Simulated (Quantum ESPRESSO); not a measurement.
## Li2O: pressure against volume, fitted and tested on a withheld row

System: Li2O, 2 Li and 1 O in the cell, space group Fm-3m. From the study “Li2O (Fm-3m): how pressure shifts the optical phonon”.

Method: DFT LDA, scalar-relativistic, plane waves, PseudoDojo norm-conserving pseudopotentials (Quantum ESPRESSO 7.5). Settings shared by all rows: cutoff 92 Ry, 8×8×8 k-mesh, fixed occupations, SCF threshold 1.00e-12 Ry.

Each row is one run; the cell is scaled evenly and the fractional positions agree within 0.0002.

The table, with one value held back (times on 4 MPI ranks of Intel Xeon 6975P-C (Granite Rapids), shared host):

| volume (Å³/atom) | pressure (GPa) | time |
| --- | --- | --- |
| 7.0958 | 6.59 | 2.6 s |
| 7.3222 | 3.05 | 2.8 s |
| 7.5487 | 0.00 | 3.1 s |
| 7.7751 | ? | 3.2 s |
| 8.0016 | -4.90 | 3.1 s |

**Question.** Fit the rows given and predict the pressure at volume = 7.7751 Å³/atom.

**Law.** The bulk modulus is B = −dP/d ln V, and it changes with volume, so the pressure is fitted as a parabola in u = ln(V/7.5487). In symbols, P = c0 + c1 u + c2 u², with pressure in GPa.

**Fit.** Least squares on 4 rows gives c0 = -0.0071908, c1 = -94.9219 and c2 = 188.28.

| volume (Å³/atom) | u | computed | fit | computed − fit |
| --- | --- | --- | --- | --- |
| 7.0958 | -0.061872 | 6.59 | 6.587 | 0.003 |
| 7.3222 | -0.030465 | 3.05 | 3.059 | -0.009 |
| 7.5487 | 0 | 0.00 | -0.007 | 0.007 |
| 8.0016 | 0.058266 | -4.90 | -4.899 | -0.001 |

At V = 7.5487, where u = 0, the slope gives B = −dP/d ln V = 94.9 GPa. The fit crosses zero pressure at u = -7.6e-5, V = 7.548 Å³/atom.

**Prediction.** At volume = 7.7751 Å³/atom, u = 0.029551, so the law predicts -2.648 GPa. The computed value is -2.63 GPa, 0.018 above the prediction (0.7 % of it). The row lies between fitted rows, so this is an interpolation.

[Hosts, paths, dates, database ids (printed as entryN), source tags and the programs' standing remarks are cut or masked in the printed files.]
